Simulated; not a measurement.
## Ge_Si in SiC (P6_3mc), charge −1

Wanted: the geometry of Ge_Si at charge −1 in SiC (P6_3mc), and the states that it brings. We take a cell of 108 host atoms with 1 Si taken out and 1 Ge put in.

Method: plane-wave PAW DFT, r2SCAN and HSE06; relaxation and single points of a defect supercell at fixed charge in a uniform background.

This is a report of a sequence of runs, with most program output left out.

In doubt: a hybrid run on one k-point (steps 3, 4), which bears on gaps, levels and energies.

**1. Starting point**

The cell holds 108 atoms: 53 Si, 54 C and 1 Ge. Cell: a = 9.236 Å, b = 9.236 Å, c = 15.108 Å, α = 90.0°, β = 90.0°, γ = 120.0°. It derives from SiC (space group P6_3mc). Nearest the centre at fractional (0.667, 0.667, 0.500): Ge101 at 0.00 Å, C71 at 1.89 Å, C107 at 1.89 Å, C59 at 1.89 Å, C104 at 1.89 Å, Si77 at 3.08 Å, Si53 at 3.08 Å, Si5 at 3.08 Å. The cell carries charge −1.

The host's dielectric constants go in as inputs: (7.09, 7.09, 7.35) for the electrons alone, (10.43, 10.43, 10.95) with the ions, computed on the host (DFPT, PBEsol, on the r2SCAN cell), and a cell off the functional's own equilibrium shifts the ionic part.

The cell's shortest repeat is 9.2 Å.

The total moment is held at 1 μB.

**2. Relaxation, r2SCAN**

Random displacements of about 0.05 Å break the site symmetry at the start, so that the relaxation can reach a distorted minimum if there is one. Forces are taken at one point at (¼, ¼, ¼). The cell holds 1 electron more than the neutral one, with a uniform background that keeps it neutral on the whole. The electron count is odd, so at least one spin is unpaired; this run locks the moment at 1 μB.

qm1_M1.relax/input.yaml reads:

```yaml
crystal:
  lattice:
    - [3.07866498, 0.0, 0.0]
    - [-1.53933249, 2.66620208, 0.0]
    - [0.0, 0.0, 15.1078644]
  atoms:
    - { symbol: Si, position: [0.333333, 0.666667, 0.832985] }
    - { symbol: Si, position: [0.666667, 0.333333, 0.332985] }
    - { symbol: Si, position: [0.666667, 0.333333, 0.666501] }
    - { symbol: Si, position: [0.333333, 0.666667, 0.166501] }
    - { symbol: Si, position: [0.0, 0.0, 0.499722] }
    - { symbol: Si, position: [0.0, 0.0, 0.999722] }
    - { symbol: C, position: [0.0, 0.0, 0.874367] }
    - { symbol: C, position: [0.0, 0.0, 0.374367] }
    - { symbol: C, position: [0.333333, 0.666667, 0.707997] }
    - { symbol: C, position: [0.666667, 0.333333, 0.207997] }
    - { symbol: C, position: [0.666667, 0.333333, 0.541528] }
    - { symbol: C, position: [0.333333, 0.666667, 0.041528] }
  supercell: [3, 3, 1]
  defects: [{ substitution: { at: 100, symbol: Ge } }]
total_charge: -1
basis:
  ecutwfc: 500
  xc_grid: 2
hamiltonian:
  xc: r2scan
  pseudopotentials: { kind: paw, paw: { folder: soft_1 } }
kpoints:
  mp_grid: { grid: [1, 1, 1], shift: [0.25, 0.25, 0.25] }
magnetization:
  spin_polarized: true
  initial_magnetization: 1
  spin_locking: { lock_magnetization: hard }
scf:
  occupations: { method: fixed }
  max_iter: 100
output:
  forces: true
  charged_corrections:
    epsilon: [7.09, 7.09, 7.35]
    static_epsilon: [10.43, 10.43, 10.95]
    defect_position: [0.666667, 0.666667, 0.499722]
relax:
  f_tol: 0.02
  max_steps: 60
  random_displacement: { amplitude: 0.05, seed: 9774 }
checkpoint:
  write: "../qm1_M1.relax.run"
  compress: false
  write_wavefunctions: true
  write_every: 100000
```

On the command line:

```sh
$ dft run input.yaml --threads 8 --pin off --max-ram 18841MiB --backend cpu --events-out ev --progress --plain --runs-dir out
```

The job ended after 3.2 min (8 threads of Arm Neoverse V2, shared host; peak memory 5.5 GiB).

Step by step:

| step | energy less that of the first step (eV) | largest force component (eV/Å) |
| --- | --- | --- |
| 1 | 0.0000 | 2.3996 |
| 2 | -2.7755 | 1.1820 |
| 3 | -3.6895 | 0.0874 |
| 4 | -3.6941 | 0.0330 |
| 5 | -3.6949 | 0.0190 |

The atoms that moved most (Å, from the sites as typed, ahead of the random displacement, the mean shift of all atoms taken out):

| atom | dx | dy | dz | length |
| --- | --- | --- | --- | --- |
| C104 | -0.019 | 0.005 | -0.066 | 0.069 |
| C59 | -0.009 | -0.062 | 0.025 | 0.068 |
| C71 | -0.054 | 0.031 | 0.025 | 0.068 |
| C107 | 0.048 | 0.036 | 0.026 | 0.065 |
| Si62 | -0.021 | 0.007 | -0.019 | 0.030 |
| Si50 | -0.018 | -0.002 | -0.019 | 0.026 |
| C43 | 0.022 | -0.006 | 0.009 | 0.024 |
| C92 | -0.023 | 0.006 | 0.002 | 0.024 |

The largest force component ends at 0.0190 eV/Å, within the tolerance of 0.02 eV/Å. The energy fell by 3.69 eV, counted from the randomly displaced start.

Neighbours of Ge101 at the end:

| atom | distance (Å) |
| --- | --- |
| C71 | 1.948 |
| C59 | 1.956 |
| C107 | 1.956 |
| C104 | 1.959 |
| Si29 | 3.088 |
| Si89 | 3.089 |
| Si65 | 3.089 |
| Si5 | 3.090 |
| Si53 | 3.090 |
| Si77 | 3.090 |
| Si63 | 3.093 |
| Si98 | 3.097 |
| Si50 | 3.100 |
| Si51 | 3.106 |
| Si62 | 3.107 |
| Si99 | 3.109 |

**3. Relaxing the atoms, HSE06**

A change of functional changes the forces, most of all where a carrier localises, so the structure is relaxed again under HSE06.

qm1_M1.hrelax/input.yaml reads:

```yaml
crystal:
  checkpoint: "../qm1_M1.relax.run"
  host: checkpoint
total_charge: -1
basis:
  ecutwfc: 420
  xc_grid: 2
hamiltonian:
  xc: hse06
  pseudopotentials: { kind: paw, paw: { folder: soft_1 } }
kpoints:
  mp_grid: { grid: [1, 1, 1], shift: [0.25, 0.25, 0.25] }
magnetization:
  spin_polarized: true
  initial_magnetization: 1
  spin_locking: { lock_magnetization: hard }
scf:
  occupations: { method: fixed }
  max_iter: 100
output:
  forces: true
  charged_corrections:
    epsilon: [7.09, 7.09, 7.35]
    static_epsilon: [10.43, 10.43, 10.95]
    defect_position: [0.666667, 0.666667, 0.499722]
relax:
  f_tol: 0.03
  max_steps: 40
  escape_saddle: false
checkpoint:
  write: "../qm1_M1.hrelax.run"
  compress: false
  write_wavefunctions: true
  write_every: 100000
```

The job ended after 15 min (8 threads; peak memory 6.3 GiB; 2 h of CPU time).

No atom moved by 0.005 Å in the relaxation.

The largest force component ends at 0.0162 eV/Å, within the tolerance of 0.03 eV/Å. The energy fell by 0.00 eV.

Neighbours of Ge101 at the end:

| atom | distance (Å) |
| --- | --- |
| C71 | 1.948 |
| C59 | 1.955 |
| C107 | 1.956 |
| C104 | 1.958 |
| Si29 | 3.088 |
| Si89 | 3.089 |
| Si65 | 3.089 |
| Si5 | 3.090 |
| Si53 | 3.090 |
| Si77 | 3.090 |
| Si63 | 3.094 |
| Si98 | 3.097 |
| Si50 | 3.099 |
| Si51 | 3.106 |
| Si62 | 3.107 |
| Si99 | 3.109 |

**4. Levels and charges at this geometry**

This run also reports how far each state near the gap is spread, and the spin density at the nuclei.

qm1_M1.hybq/input.yaml reads:

```yaml
crystal:
  checkpoint: "../qm1_M1.hrelax.run"
  host: checkpoint
total_charge: -1
basis:
  ecutwfc: 420
  xc_grid: 2
hamiltonian:
  xc: hse06
  pseudopotentials: { kind: paw, paw: { folder: soft_1 } }
kpoints:
  mp_grid: { grid: [1, 1, 1], shift: [0.25, 0.25, 0.25] }
magnetization:
  spin_polarized: true
  initial_magnetization: 1
  spin_locking: { lock_magnetization: hard }
scf:
  occupations: { method: fixed }
  max_iter: 100
output:
  forces: true
  charged_corrections:
    epsilon: [7.09, 7.09, 7.35]
    static_epsilon: [10.43, 10.43, 10.95]
    defect_position: [0.666667, 0.666667, 0.499722]
  eigenvalues: true
  eigenstates: { localisation: true }
  populations: true
  efg: {}
  write_density: true
  write_potential: true
  volumetric_format: npy
checkpoint:
  read: "../qm1_M1.hrelax.run"
  write: "../qm1_M1.hybq.run"
  compress: false
  write_wavefunctions: false
  write_every: 100000
```

It took 6.4 min on 8 threads; peak memory 6.1 GiB; 49 min of CPU time.

States next to the filling edge at the first k-point, on the run's own zero (eigenstates.tsv). The participation number counts the atoms that a state is spread over, of 108; bands count from 0.

| spin | band | energy (eV) | occupation | participation | largest share on | share |
| --- | --- | --- | --- | --- | --- | --- |
| down | 215 | 8.157 | 1.00 | 82.6 | C8 | 0.02 |
| down | 216 | 8.287 | 1.00 | 73.1 | C19 | 0.02 |
| down | 217 | 8.440 | 1.00 | 76.1 | C72 | 0.02 |
| down | 218 | 8.452 | 1.00 | 75.6 | C58 | 0.02 |
| down | 219 | 8.513 | 1.00 | 81.9 | C71 | 0.02 |
| down | 220 | 8.679 | 1.00 | 82.6 | C104 | 0.02 |
| down | 221 | 12.377 | 0.00 | 101.3 | Si76 | 0.02 |
| down | 222 | 12.395 | 0.00 | 101.1 | Si75 | 0.02 |
| down | 223 | 12.682 | 0.00 | 97.0 | Si64 | 0.02 |
| down | 224 | 12.686 | 0.00 | 97.3 | Si75 | 0.02 |
| down | 225 | 12.960 | 0.00 | 105.6 | Si15 | 0.01 |
| up | 216 | 8.281 | 1.00 | 73.2 | C19 | 0.02 |
| up | 217 | 8.434 | 1.00 | 75.0 | C34 | 0.02 |
| up | 218 | 8.447 | 1.00 | 74.7 | C104 | 0.02 |
| up | 219 | 8.507 | 1.00 | 81.9 | C71 | 0.02 |
| up | 220 | 8.671 | 1.00 | 82.6 | C104 | 0.02 |
| up | 221 | 12.098 | 1.00 | 99.2 | Si16 | 0.02 |
| up | 222 | 12.362 | 0.00 | 101.2 | Si100 | 0.02 |
| up | 223 | 12.510 | 0.00 | 95.0 | Si27 | 0.02 |
| up | 224 | 12.656 | 0.00 | 96.9 | Si15 | 0.02 |
| up | 225 | 12.911 | 0.00 | 105.7 | Si1 | 0.01 |
| up | 226 | 13.396 | 0.00 | 98.5 | Si87 | 0.02 |

Under HSE06 at one point at (¼, ¼, ¼), the highest filled state is spin up, spread over 99 of 108 atoms, and the lowest empty one, 0.26 eV above it, is spin up, spread over 101 of 108 atoms.

Löwdin populations of the atoms near the centre, and their excess over far atoms of the same element, which can also hold differences between inequivalent host sites (the log counts sites from 0):

| atom | distance from the centre (Å) | electrons | excess |
| --- | --- | --- | --- |
| Ge101 | 0.01 | 13.170 | - |
| C107 | 1.94 | 4.925 | -0.035 |
| C59 | 1.96 | 4.925 | -0.035 |
| C71 | 1.96 | 4.921 | -0.039 |
| C104 | 1.96 | 4.923 | -0.037 |
| Si29 | 3.08 | 2.975 | -0.002 |
| Si5 | 3.08 | 2.977 | -0.001 |
| Si89 | 3.08 | 2.975 | -0.002 |

The largest moments in the atoms' spheres: C44 0.01, C32 0.01, C43 0.00, C84 0.00, C92 0.00, C24 0.00 μB.

Isotropic hyperfine couplings from the contact spin densities (Fermi contact term with core polarisation, no dipolar part), the largest:

| atom | isotope | distance from the centre (Å) | contact spin density (e/Å³) | A (MHz) |
| --- | --- | --- | --- | --- |
| C84 | 13C | 8.36 | 0.192 | 31.9 |
| C24 | 13C | 8.37 | 0.191 | 31.8 |
| C72 | 13C | 7.78 | 0.185 | 30.8 |
| C58 | 13C | 4.77 | 0.182 | 30.3 |
| C10 | 13C | 6.44 | 0.181 | 30.2 |
| C106 | 13C | 4.76 | 0.180 | 30.0 |
| C107 | 13C | 1.94 | 0.164 | 27.4 |
| C59 | 13C | 1.96 | 0.164 | 27.3 |
| C21 | 13C | 5.66 | 0.156 | 26.0 |
| C81 | 13C | 5.66 | 0.154 | 25.7 |

Electrostatic potential energy in the ac plane at fractional y = 0.667, through the centre, with atoms of Si and C and Ge within 0.45 Å of it. With pseudopotentials it is smooth inside the atoms' cores, unlike the true potential.

Ten even steps from '0' (-26 eV) to '9' (13 eV), each cell a mean:
```
21589962112799851213899731
57899997557999986568999986
01798983003888971005888850
13776785115776773126766762
99877789999877799999877899
99999999999999999999999999
99988899999988899999888999
99876789999866789999766799
99877789999877889999877899
99999999999999999999999999
46898886447899875557899875
41488851321688744444788722
21589861112799853434799731
57899987558999986568999986
02798882004898971016988850
14776774115876772026766762
99876789999877789899877899
99999999999999999999999999
99988899999988899999988999
99876789999866789999766899
99877789999877889999877899
99999999999999999999999999
46899986447899985457899875
41489851331688841412788722
```
Columns run along a (9.2 Å; values clipped at the 3rd and 97th percentile), rows up along c (15.1 Å). Atoms in or near the plane, at fractional coordinates: Si at (0.00, 0.50), Si at (0.00, 0.00), C at (0.00, 0.87), C at (0.00, 0.37), Si at (0.33, 0.50), Si at (0.33, 0.00), C at (0.33, 0.87), C at (0.33, 0.37), Ge at (0.67, 0.50), Si at (0.67, 0.00), C at (0.67, 0.87), C at (0.66, 0.37).

Valence density in the ac plane at fractional y = 0.667, through the centre, with atoms of Si and C and Ge within 0.45 Å of it. It is the smooth field of the valence electrons, not physical close to the nuclei.

Values in e/Å³, 13 rows by 16 columns, each cell a mean:
```
 1  0  0  0  0  1  0  0  0  0  1  0  0  0  0  0
 2  1  0  0  1  2  1  0  0  1  2  1  1  0  0  1
 0  0  0  0  0  0  0  0  0  0  0  0  0  0  0  0
 0  0  1  0  0  0  0  0  1  0  0  0  0  1  0  0
 0  0  0  0  0  0  0  0  0  0  0  0  0  0  0  0
 0  0  0  0  0  0  0  0  0  0  1  0  0  0  0  0
 0  0  0  0  0  0  0  0  0  1 15  8  0  0  0  0
 1  0  0  0  1  1  1  0  0  1  1  1  0  0  0  1
 1  1  0  0  1  1  1  0  0  1  1  1  0  0  1  1
 0  0  0  0  0  0  0  0  0  0  0  0  0  0  0  0
 0  0  1  1  0  0  0  1  1  0  0  0  0  1  0  0
 0  0  0  0  0  0  0  0  0  0  0  0  0  0  0  0
 0  0  0  0  0  0  0  0  0  0  0  0  0  0  0  0
```
Columns run along a (9.2 Å), rows up along c (15.1 Å). Atoms in or near the plane, at fractional coordinates: Si at (0.00, 0.50), Si at (0.00, 0.00), C at (0.00, 0.87), C at (0.00, 0.37), Si at (0.33, 0.50), Si at (0.33, 0.00), C at (0.33, 0.87), C at (0.33, 0.37), Ge at (0.67, 0.50), Si at (0.67, 0.00), C at (0.67, 0.87), C at (0.66, 0.37).

**5. Results**

- charge: −1
- total moment: 1.00 μB, locked in the input
- energy gained in the first finished relaxation of this state as set up: 3.69 eV, from the randomly displaced start
- largest displacement from the ideal sites (HSE06): 0.07 Å, counted against the far atoms
- neighbours of Ge101 (HSE06): C 1.95, C 1.96, C 1.96, C 1.96, Si 3.09, Si 3.09, Si 3.09, Si 3.09, Si 3.09, Si 3.09, Si 3.09, Si 3.10, Si 3.10, Si 3.11 Å
- move of Ge101 off its site: 0.01 Å
- highest filled state at the first k-point: spin up, spread over 99 of 108 atoms
- lowest empty state at the first k-point: 0.26 eV above it, spin up, spread over 101 of 108 atoms
- largest moment in an atom's sphere: 0.01 μB on C44, 5.6 Å from the centre; 1 other comes within a tenth of that

What this shows: At charge −1 the cell relaxes by 3.69 eV from its start (a figure that depends in part on that start) in its first finished relaxation; after the last one (HSE06) atoms stand up to 0.07 Å from the ideal sites; at the first k-point the highest filled state is spread over 99 of 108 atoms and the lowest empty one lies 0.26 eV above it. The energy fell by 3.695 eV from the randomly displaced start; against the sites as typed, C104 ends farthest off, by 0.07 Å, once the mean shift is taken out. Under HSE06 the spin or a carrier reads as spread out; as far as it is, those hyperfine couplings shrink as the cell grows and aren't those of a centre alone. What this leaves open: one k-point off the zone centre stands for the whole zone.

[Logs are printed without paths, hosts, clocks, repeated set-up lines and the standing remarks that a program may print on its own settings, such as how far it seeks lower states.]

[Hosts, paths, dates, database ids (printed as entryN), source tags and the programs' standing remarks are cut or masked in the printed files.]

[A defect's name tells the site on which it was built; relaxed atoms can leave that site.]

[For some hosts the program warned that the k-mesh of the response run may be too coarse for force constants and the static dielectric constant; such warnings are not shown here.]
